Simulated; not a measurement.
## As_Si (−1) in a 54-atom cell of SiC (F-43m)

Aim: the structure, spin and electronic states of As_Si in SiC (F-43m) with charge −1. The model is a cell of 54 host atoms with 1 Si taken out and 1 As put in.

Main program and level: unnamed code; plane-wave PAW DFT, PBE; relaxation and single points of a defect supercell at fixed charge in a uniform background.

## Step 1: The starting structure

The cell holds 54 atoms: 26 Si, 27 C and 1 As. Cell: a = 9.290 Å, b = 9.290 Å, c = 9.290 Å, α = 60.0°, β = 60.0°, γ = 60.0°. It derives from SiC (space group F-43m). Nearest the centre at fractional (0.333, 0.667, 0.667): As35 at 0.00 Å, C18 at 1.90 Å, C36 at 1.90 Å, C30 at 1.90 Å, C34 at 1.90 Å, Si25 at 3.10 Å, Si17 at 3.10 Å, Si13 at 3.10 Å. The cell carries charge −1.

The host's dielectric constants go in as inputs: 7.06 for the electrons alone, 10.43 with the ions, computed on the host (DFPT, PBEsol, on the r2SCAN cell), and a cell off the functional's own equilibrium shifts the ionic part.

The cell's shortest repeat is 9.3 Å.

## Step 2: Relaxation, PBE

Random displacements of about 0.05 Å break the site symmetry at the start, so that the relaxation can reach a distorted minimum if there is one. Forces are taken at the zone centre alone. The cell holds 1 electron more than the neutral one, with a uniform background that keeps it neutral on the whole.

Input file qm1.relax_smeared/input.yaml:

```yaml
crystal:
  lattice:
    - [0.0, 6.56908479, 6.56908479]
    - [6.56908479, 0.0, 6.56908479]
    - [6.56908479, 6.56908479, 0.0]
  atoms:
    - { symbol: Si, position: [0.0, 0.0, 0.0] }
    - { symbol: C, position: [0.08333333, 0.08333333, 0.08333333] }
    - { symbol: Si, position: [0.0, 0.0, 0.33333333] }
    - { symbol: C, position: [0.08333333, 0.08333333, 0.41666667] }
    - { symbol: Si, position: [0.0, 0.0, 0.66666667] }
    - { symbol: C, position: [0.08333333, 0.08333333, 0.75] }
    - { symbol: Si, position: [0.0, 0.33333333, 0.0] }
    - { symbol: C, position: [0.08333333, 0.41666667, 0.08333333] }
    - { symbol: Si, position: [0.0, 0.33333333, 0.33333333] }
    - { symbol: C, position: [0.08333333, 0.41666667, 0.41666667] }
    - { symbol: Si, position: [0.0, 0.33333333, 0.66666667] }
    - { symbol: C, position: [0.08333333, 0.41666667, 0.75] }
    - { symbol: Si, position: [0.0, 0.66666667, 0.0] }
    - { symbol: C, position: [0.08333333, 0.75, 0.08333333] }
    - { symbol: Si, position: [0.0, 0.66666667, 0.33333333] }
    - { symbol: C, position: [0.08333333, 0.75, 0.41666667] }
    - { symbol: Si, position: [0.0, 0.66666667, 0.66666667] }
    - { symbol: C, position: [0.08333333, 0.75, 0.75] }
    - { symbol: Si, position: [0.33333333, 0.0, 0.0] }
    - { symbol: C, position: [0.41666667, 0.08333333, 0.08333333] }
    - { symbol: Si, position: [0.33333333, 0.0, 0.33333333] }
    - { symbol: C, position: [0.41666667, 0.08333333, 0.41666667] }
    - { symbol: Si, position: [0.33333333, 0.0, 0.66666667] }
    - { symbol: C, position: [0.41666667, 0.08333333, 0.75] }
    - { symbol: Si, position: [0.33333333, 0.33333333, 0.0] }
    - { symbol: C, position: [0.41666667, 0.41666667, 0.08333333] }
    - { symbol: Si, position: [0.33333333, 0.33333333, 0.33333333] }
    - { symbol: C, position: [0.41666667, 0.41666667, 0.41666667] }
    - { symbol: Si, position: [0.33333333, 0.33333333, 0.66666667] }
    - { symbol: C, position: [0.41666667, 0.41666667, 0.75] }
    - { symbol: Si, position: [0.33333333, 0.66666667, 0.0] }
    - { symbol: C, position: [0.41666667, 0.75, 0.08333333] }
    - { symbol: Si, position: [0.33333333, 0.66666667, 0.33333333] }
    - { symbol: C, position: [0.41666667, 0.75, 0.41666667] }
    - { symbol: As, position: [0.33333333, 0.66666667, 0.66666667] }
    - { symbol: C, position: [0.41666667, 0.75, 0.75] }
    - { symbol: Si, position: [0.66666667, 0.0, 0.0] }
    - { symbol: C, position: [0.75, 0.08333333, 0.08333333] }
    - { symbol: Si, position: [0.66666667, 0.0, 0.33333333] }
    - { symbol: C, position: [0.75, 0.08333333, 0.41666667] }
    - { symbol: Si, position: [0.66666667, 0.0, 0.66666667] }
    - { symbol: C, position: [0.75, 0.08333333, 0.75] }
    - { symbol: Si, position: [0.66666667, 0.33333333, 0.0] }
    - { symbol: C, position: [0.75, 0.41666667, 0.08333333] }
    - { symbol: Si, position: [0.66666667, 0.33333333, 0.33333333] }
    - { symbol: C, position: [0.75, 0.41666667, 0.41666667] }
    - { symbol: Si, position: [0.66666667, 0.33333333, 0.66666667] }
    - { symbol: C, position: [0.75, 0.41666667, 0.75] }
    - { symbol: Si, position: [0.66666667, 0.66666667, 0.0] }
    - { symbol: C, position: [0.75, 0.75, 0.08333333] }
    - { symbol: Si, position: [0.66666667, 0.66666667, 0.33333333] }
    - { symbol: C, position: [0.75, 0.75, 0.41666667] }
    - { symbol: Si, position: [0.66666667, 0.66666667, 0.66666667] }
    - { symbol: C, position: [0.75, 0.75, 0.75] }
  host:
    repeats: [3, 3, 3]
    atoms:
      - { symbol: Si, position: [0.0, 0.0, 0.0] }
      - { symbol: C, position: [0.25, 0.25, 0.25] }
total_charge: -1
basis:
  ecutwfc: 420
  xc_grid: 2
hamiltonian:
  xc: pbe
  pseudopotentials: { kind: paw, paw: { folder: soft_1 } }
kpoints:
  mp_grid: { grid: [1, 1, 1] }
scf:
  occupations: { method: fermi_dirac, width: 0.01 }
  max_iter: 60
output:
  forces: true
  charged_corrections:
    epsilon: 7.06
    static_epsilon: 10.43
    defect_position: [0.333333, 0.666667, 0.666667]
relax:
  f_tol: 0.01
  max_steps: 80
  random_displacement: { amplitude: 0.05, seed: 5287 }
checkpoint:
  write: "../qm1.relax_smeared.run"
  compress: false
  write_wavefunctions: true
  write_every: 100000
```

Command:

```console
dft run input.yaml --threads 4 --pin off --max-ram 7536MiB --backend cpu --events-out ev --progress --plain --runs-dir out
```

Numbers of over 12 decimals in the logs are rounded to 6 here.

Log:

```text
[... repeated set-up lines and file paths are left out, and long positions are rounded to six places ...]
Engine: dft, aarch64-unknown-linux-gnu
Pseudopotentials: kind: paw
Pseudopotential: Si, paw, valence charge 4, recommended cutoff 420 eV (normal), soft_1/Si.paw
Pseudopotential: C, paw, valence charge 4, recommended cutoff 420 eV (normal), soft_1/C.paw
Pseudopotential: As, paw, valence charge 15, recommended cutoff 420 eV (normal), soft_1/As.paw
Functional definition: PBE
  parameter kappa = 0.804
  parameter beta = 0.066725
  exchange = pbe_x(kappa = kappa, mu = beta*pi^2/3)
  correlation = pbe_c(beta = beta)
Crystal: 54 atoms, lattice volume = 566.950 Å³
Basis set: ecut = 420 eV, 11017 PW (Γ), exchange–correlation on 128×128×128 points (8 copies of the dense FFT grid, shifted against one another)
Bands: 168, of which v1, the nominal top of the filled ones, is band 114 counted from 1 (113 counted from 0)
Symmetry: 1 space group operations
k-points: 1
Non-local potential: Si, projectors of the file, l = 0: 2, l = 1: 2, l = 2: 1
Non-local potential: C, projectors of the file, l = 0: 2, l = 1: 2, l = 2: 1
Non-local potential: As, projectors of the file, l = 0: 2, l = 1: 2, l = 2: 3, l = 3: 1
PAW form: soft (Blöchl's): semilocal exchange-correlation on the pseudo side does not see the compensation charge
PAW one-centre angular grid: Si, 110 points (default); XC on 64 Gauss nodes
PAW one-centre angular grid: C, 110 points (default); XC on 64 Gauss nodes
PAW one-centre angular grid: As, 590 points (default); XC on 64 Gauss nodes
Initial density: superposition of atomic densities (chi_scale 0.1, normalization cell, long waves kept (reshape's long-wave potential 0.05 eV rms))
Initial wavefunctions: pseudopotential atomic-orbital guess
Functional: x = pbe(κ = 0.804, μ = 0.219515), c = pbe(β = 0.066725)
SCF iter   1: F=—  HF=-28186.706831 eV  |F-HF|=—  |Δ(HF+E_count)|=         —  Δρ=1.40e-1  dr2=1.40e2  ethr=3.10e-3  ⟨swp⟩=6.0  Hψ=752  notcnv=0  defer=16
preconditioner: auto → Resta (q_TF=auto, 2.344 Å⁻¹)  ε∞=4.4  [insulator: Δε(μ)=0.108 eV  Ē_g=12.406 eV  σ=0.010 eV  W_gap=0.99  n_scr=136 (ndim 8)  ℏωp=23.0 eV  f_vac=0.000  D(μ)=1.99/eV (n_scr^D=0)  ε∞_Penn≈4.4]
SCF iter   2: F=—  HF=-28146.034552 eV  |F-HF|=—  |Δ(HF+E_count)|=    4.07e1  Δρ=4.92e-2  dr2=1.32e1  ethr=3.10e-3  ⟨swp⟩=3.0  Hψ=365  notcnv=0  defer=45
SCF iter   3: F=—  HF=-28143.082038 eV  |F-HF|=—  |Δ(HF+E_count)|=    2.95e0  Δρ=1.92e-2  dr2=1.43e0  ethr=3.10e-3  ⟨swp⟩=2.0  Hψ=285  notcnv=0  defer=45
SCF iter   4: F=—  HF=-28143.075890 eV  |F-HF|=—  |Δ(HF+E_count)|=   6.15e-3  Δρ=4.44e-3  dr2=2.82e-1  ethr=6.26e-4  ⟨swp⟩=5.0  Hψ=255  notcnv=0  defer=45
SCF iter   5: F=—  HF=-28143.034925 eV  |F-HF|=—  |Δ(HF+E_count)|=   4.10e-2  Δρ=1.72e-3  dr2=2.80e-2  ethr=1.24e-4  ⟨swp⟩=4.0  Hψ=322  notcnv=0  defer=45
SCF iter   6: F=—  HF=-28143.040294 eV  |F-HF|=—  |Δ(HF+E_count)|=   5.37e-3  Δρ=7.30e-4  dr2=3.30e-3  ethr=1.23e-5  ⟨swp⟩=4.0  Hψ=250  notcnv=0  defer=45
SCF iter   7: F=—  HF=-28143.042076 eV  |F-HF|=—  |Δ(HF+E_count)|=   1.78e-3  Δρ=2.57e-4  dr2=4.47e-4  ethr=1.45e-6  ⟨swp⟩=2.0  Hψ=246  notcnv=0  defer=45
SCF iter   8: F=—  HF=-28143.042670 eV  |F-HF|=—  |Δ(HF+E_count)|=   5.94e-4  Δρ=7.16e-5  dr2=2.50e-5  ethr=1.96e-7  ⟨swp⟩=2.0  Hψ=282  notcnv=0  defer=45
SCF iter   9: F=-28143.042690 eV  HF=-28143.042690 eV  |F-HF|=3.03e-7  |Δ(HF+E_count)|=   2.05e-5  Δρ=1.74e-5  dr2=2.02e-6  ethr=1.10e-9  ⟨swp⟩=4.0  Hψ=603  notcnv=0
SCF 1 converged in 9 iterations: F = -28143.042690 eV  dr2 = 2.02e-6
  greatest PAW one-centre occupation: 0.999 electrons in one spin orbital (limit 2), on the As atom at site 34 (counted from 0), in its partial waves of l = 2
relax step   1: F+E_penalty+E_count = -28143.04269014 eV  Δ(F+E_penalty+E_count) = +0.000e0 eV  max|allowed force component| = 1.938e0 eV/Å  Δτ_max = 0.0000 Å  (9 SCF iters, dr2 threshold 2.50e-6 eV, accepted)
[... the SCF cycles and remarks between the steps are left out from here to the last step ...]
relax step   2: F+E_penalty+E_count = -28144.34890786 eV  Δ(F+E_penalty+E_count) = -1.306e0 eV  max|allowed force component| = 1.096e0 eV/Å  Δτ_max = 0.0634 Å  (5 SCF iters, dr2 threshold 1.00e-4 eV, accepted)
relax step   3: F+E_penalty+E_count = -28144.67860400 eV  Δ(F+E_penalty+E_count) = -3.297e-1 eV  max|allowed force component| = 4.538e-1 eV/Å  Δτ_max = 0.0821 Å  (5 SCF iters, dr2 threshold 7.51e-5 eV, accepted)
relax step   4: F+E_penalty+E_count = -28144.63253368 eV  Δ(F+E_penalty+E_count) = +4.607e-2 eV  max|allowed force component| = 5.038e-1 eV/Å  Δτ_max = 0.0989 Å  (6 SCF iters, dr2 threshold 3.53e-5 eV, rejected (line search))
relax step   5: F+E_penalty+E_count = -28144.77778794 eV  Δ(F+E_penalty+E_count) = -9.918e-2 eV  max|allowed force component| = 1.254e-1 eV/Å  Δτ_max = 0.0483 Å  (8 SCF iters, accepted)
relax step   6: F+E_penalty+E_count = -28144.78395501 eV  Δ(F+E_penalty+E_count) = -6.167e-3 eV  max|allowed force component| = 1.023e-1 eV/Å  Δτ_max = 0.0092 Å  (5 SCF iters, dr2 threshold 1.20e-6 eV, accepted)
relax step   7: F+E_penalty+E_count = -28144.78961259 eV  Δ(F+E_penalty+E_count) = -5.658e-3 eV  max|allowed force component| = 1.314e-1 eV/Å  Δτ_max = 0.0104 Å  (6 SCF iters, dr2 threshold 7.99e-7 eV, accepted)
relax step   8: F+E_penalty+E_count = -28144.77480095 eV  Δ(F+E_penalty+E_count) = +1.481e-2 eV  max|allowed force component| = 4.442e-1 eV/Å  Δτ_max = 0.0586 Å  (6 SCF iters, dr2 threshold 1.15e-5 eV, rejected (line search))
relax step   9: F+E_penalty+E_count = -28144.80906296 eV  Δ(F+E_penalty+E_count) = -1.945e-2 eV  max|allowed force component| = 2.290e-1 eV/Å  Δτ_max = 0.0268 Å  (8 SCF iters, accepted)
relax step  10: F+E_penalty+E_count = -28144.83995177 eV  Δ(F+E_penalty+E_count) = -3.089e-2 eV  max|allowed force component| = 2.682e-1 eV/Å  Δτ_max = 0.0380 Å  (5 SCF iters, dr2 threshold 5.24e-5 eV, accepted)
relax step  11: F+E_penalty+E_count = -28144.79440199 eV  Δ(F+E_penalty+E_count) = +4.555e-2 eV  max|allowed force component| = 5.568e-1 eV/Å  Δτ_max = 0.0826 Å  (5 SCF iters, dr2 threshold 7.20e-5 eV, rejected (line search))
relax step  12: F+E_penalty+E_count = -28144.87832857 eV  Δ(F+E_penalty+E_count) = -3.838e-2 eV  max|allowed force component| = 2.968e-1 eV/Å  Δτ_max = 0.0365 Å  (7 SCF iters, accepted)
relax step  13: F+E_penalty+E_count = -28144.90293995 eV  Δ(F+E_penalty+E_count) = -2.461e-2 eV  max|allowed force component| = 1.724e-1 eV/Å  Δτ_max = 0.0730 Å  (5 SCF iters, dr2 threshold 8.81e-5 eV, accepted)
relax step  14: F+E_penalty+E_count = -28144.89440365 eV  Δ(F+E_penalty+E_count) = +8.536e-3 eV  max|allowed force component| = 3.244e-1 eV/Å  Δτ_max = 0.0773 Å  (5 SCF iters, dr2 threshold 1.00e-5 eV, rejected (line search))
relax step  15: F+E_penalty+E_count = -28144.92121874 eV  Δ(F+E_penalty+E_count) = -1.828e-2 eV  max|allowed force component| = 1.009e-1 eV/Å  Δτ_max = 0.0352 Å  (7 SCF iters, accepted)
relax step  16: F+E_penalty+E_count = -28144.92254706 eV  Δ(F+E_penalty+E_count) = -1.328e-3 eV  max|allowed force component| = 9.115e-2 eV/Å  Δτ_max = 0.0133 Å  (5 SCF iters, dr2 threshold 3.44e-6 eV, accepted)
relax step  17: F+E_penalty+E_count = -28144.92313948 eV  Δ(F+E_penalty+E_count) = -5.924e-4 eV  max|allowed force component| = 2.399e-2 eV/Å  Δτ_max = 0.0041 Å  (4 SCF iters, dr2 threshold 2.85e-6 eV, accepted)
SCF iter   1: F=—  HF=-28144.922760 eV  |F-HF|=—  |Δ(HF+E_count)|=         —  Δρ=6.49e-5  dr2=2.61e-5  ethr=1.74e-7  ⟨swp⟩=4.0  Hψ=389  notcnv=0  defer=47
SCF iter   2: F=—  HF=-28144.923177 eV  |F-HF|=—  |Δ(HF+E_count)|=   4.16e-4  Δρ=2.98e-5  dr2=5.12e-6  ethr=1.15e-8  ⟨swp⟩=2.0  Hψ=237  notcnv=0  defer=47
SCF iter   3: F=—  HF=-28144.923175 eV  |F-HF|=—  |Δ(HF+E_count)|=   1.21e-6  Δρ=8.87e-6  dr2=3.94e-7  ethr=2.24e-9  ⟨swp⟩=2.0  Hψ=235  notcnv=0  defer=47
SCF iter   4: F=-28144.923175 eV  HF=-28144.923175 eV  |F-HF|=1.00e-8  |Δ(HF+E_count)|=   4.03e-8  Δρ=2.16e-6  dr2=2.85e-8  ethr=4.39e-11  ⟨swp⟩=5.0  Hψ=549  notcnv=0
SCF 18 converged in 4 iterations: F = -28144.923175 eV  dr2 = 2.85e-8
relax step  18: F+E_penalty+E_count = -28144.92317543 eV  Δ(F+E_penalty+E_count) = -3.595e-5 eV  max|allowed force component| = 5.884e-3 eV/Å  Δτ_max = 0.0012 Å  (4 SCF iters, accepted)
NSCF: frozen V_eff on 1 k-points
the band table was solved once a step of the walk had ended and its energy, with any forces and stress, was formed, with the checks that follow a solve (886 applications of the Hamiltonian). They found nothing against the state; [...]
SCF converged after 4 iterations
Free energy (F): -28144.923175 eV
Harris-Foulkes:  -28144.923175 eV  (|F-HF|=1.00e-8)
Internal energy: -28144.923175 eV  (E = F + TS)
E sigma→0 (E₀):  -28144.923175 eV
Fermi energy:    11.677066 eV
--- Per-component energies (eV) ---
  E_band       = 556.219098
  E_kinetic    = 3705.373295
  E_local      = -5350.945848  (includes V_loc(G=0)·N_el)
  E_nonlocal   = 793.335352
  E_hartree    = 2375.021978
  E_xc         = -2871.861131
  E_vxc        = -2967.933397  (∫ρ·V_xc dr)
  E_paw        = -18023.515458  (= ΣΔE_a)
  E_vpaw       = -373.658684  (= ΣTr[D̂ρ^β])
  E_aug_tail   = 0.001351  (compensation charges beyond the density's cutoff)
  E_ewald      = -8772.332714
  E_smearing   = -0.000000  (= −TS)
  E_closure    = 0.000000  (closes the sum)
  E_deformation_potential = -17.929247  (in the stress; not in F)
  Σ components = -28144.923175   (vs F -28144.923175, Δ=0.00e0)
--- Forces (eV/Å), atoms counted from 1 ---
  atom   1  Si     0.00123851    -0.00079740     0.00098328
  atom   2  C      0.00006716     0.00027621     0.00005357
  [... 15 atoms left out ...]
  atom  18  C     -0.00140856     0.00275271     0.00195683
  [... 4 atoms left out ...]
  atom  23  Si     0.00051839     0.00092376     0.00112110
  [... 1 atom left out ...]
  atom  25  Si    -0.00150985    -0.00134292     0.00139050
  [... 4 atoms left out ...]
  atom  30  C     -0.00039720     0.00323946    -0.00401968
  atom  31  Si     0.00008605     0.00177361     0.00058141
  [... 2 atoms left out ...]
  atom  34  C      0.00120978    -0.00083921     0.00050895
  atom  35  As    -0.00283380    -0.00462010     0.00588368
  atom  36  C     -0.00091389    -0.00180795    -0.00260030
  [... 10 atoms left out ...]
  atom  47  Si     0.00244000    -0.00292400     0.00061362
  [... 5 atoms left out ...]
  atom  53  Si    -0.00145179    -0.00036860    -0.00052428
  [... 1 atom left out ...]
  max |Σ_I F_I| component: 7.05e-6 eV/Å
--- Charged-cell corrections in eV (Makov–Payne, q = -1.000 e, ε = 10.430) ---
  F (periodic)     = -28144.923175  (uncorrected; the corrections below are reported, never added to it)
  E_corr1          = +0.240896  (monopole, q²α_M/2εL)
  F Makov-Payne    = -28144.682280  (F + E_corr1; no measured alignment; for a localised charge, not one spread in a band: unchecked)
  no potential alignment in this run, which stands beside a crystal: run the host's input off dft write-host-input, and read the two finished runs by dft place-levels (neither reads a slab, a wire or a sheet, whose cell leaves a vacuum)
--- Band table (eV) ---
  k-point 0: bands = ["-26.2813", "-26.2813", "-26.2202", "-26.2202", [... 160 left out ...] "17.2709", "17.9242", "18.4607", "18.4881"]
--- Relaxed structure (18 steps of the walk, 14 accepted, 0 SCFs on fresh bases) ---
  F+E_penalty+E_count = -28144.92317543 eV   max|allowed force component| = 5.884e-3 eV/Å
  atoms:
    - { symbol: Si, position: [-0.001719, 0.001411, 0.001462] }
    - { symbol: C, position: [0.082902, 0.083005, 0.084275] }
    [... 15 atoms left out ...]
    - { symbol: C, position: [0.072723, 0.751847, 0.754947] }
    [... 4 atoms left out ...]
    - { symbol: Si, position: [0.328308, -0.000574, 0.663338] }
    [... 1 atom left out ...]
    - { symbol: Si, position: [0.334392, 0.330939, -0.000286] }
    [... 4 atoms left out ...]
    - { symbol: C, position: [0.417417, 0.412186, 0.752422] }
    - { symbol: Si, position: [0.333969, 0.663818, 0.004902] }
    [... 2 atoms left out ...]
    - { symbol: C, position: [0.419902, 0.751826, 0.407805] }
    - { symbol: As, position: [0.321730, 0.699143, 0.656824] }
    - { symbol: C, position: [0.419916, 0.751845, 0.754945] }
    [... 10 atoms left out ...]
    - { symbol: Si, position: [0.664699, 0.330925, 0.669419] }
    [... 5 atoms left out ...]
    - { symbol: Si, position: [0.669879, 0.663816, 0.669004] }
    [... 1 atom left out ...]
```

It took 40 s on 4 threads of Arm Neoverse V1, shared host; peak memory 0.69 GiB.

The steps of the relaxation:

```csv
step,energy less that of the first step (eV),largest force component (eV/Å)
1,0.0000,1.9384
2,-1.3062,1.0958
3,-1.6359,0.4538
4,-1.5898,0.5038
5,-1.7351,0.1254
6,-1.7413,0.1023
7,-1.7469,0.1314
8,-1.7321,0.4442
9,-1.7664,0.2290
10,-1.7973,0.2682
11,-1.7517,0.5568
12,-1.8356,0.2968
13,-1.8603,0.1724
14,-1.8517,0.3244
15,-1.8785,0.1009
16,-1.8799,0.0912
17,-1.8804,0.0240
18,-1.8805,0.0059
```

Relaxation steps 4, 8, 11, 14 were tried and not accepted.

The atoms that moved most (Å, from the sites as typed, ahead of the random displacement, the mean shift of all atoms taken out):

```csv
atom,dx,dy,dz,length
As35,0.142,-0.142,0.142,0.246
C18,0.038,-0.038,-0.053,0.076
C36,0.038,0.053,0.038,0.075
C34,-0.053,-0.038,0.038,0.075
Si21,0.056,0.032,-0.032,0.072
Si23,-0.032,-0.056,-0.032,0.072
Si5,-0.032,0.032,0.056,0.072
Si33,-0.036,-0.007,-0.010,0.038
```

The largest force component ends at 0.0059 eV/Å, within the tolerance of 0.01 eV/Å. The energy fell by 1.88 eV, counted from the randomly displaced start.

Neighbours of As35 at the end:

```csv
atom,distance (Å)
C18,1.904
C36,1.904
C34,1.905
C30,2.177
Si5,2.852
Si23,2.852
Si21,2.852
Si13,3.138
Si31,3.138
Si17,3.138
Si53,3.138
Si33,3.139
Si51,3.139
```

[end of part 1 of 2]

[Logs are printed without paths, hosts, clocks, repeated set-up lines and the standing remarks that a program may print on its own settings, such as how far it seeks lower states.]

[Hosts, paths, dates, database ids (printed as entryN), source tags and the programs' standing remarks are cut or masked in the printed files.]

[A defect's name tells the site on which it was built; relaxed atoms can leave that site.]

[For some hosts the program warned that the k-mesh of the response run may be too coarse for force constants and the static dielectric constant; such warnings are not shown here.]
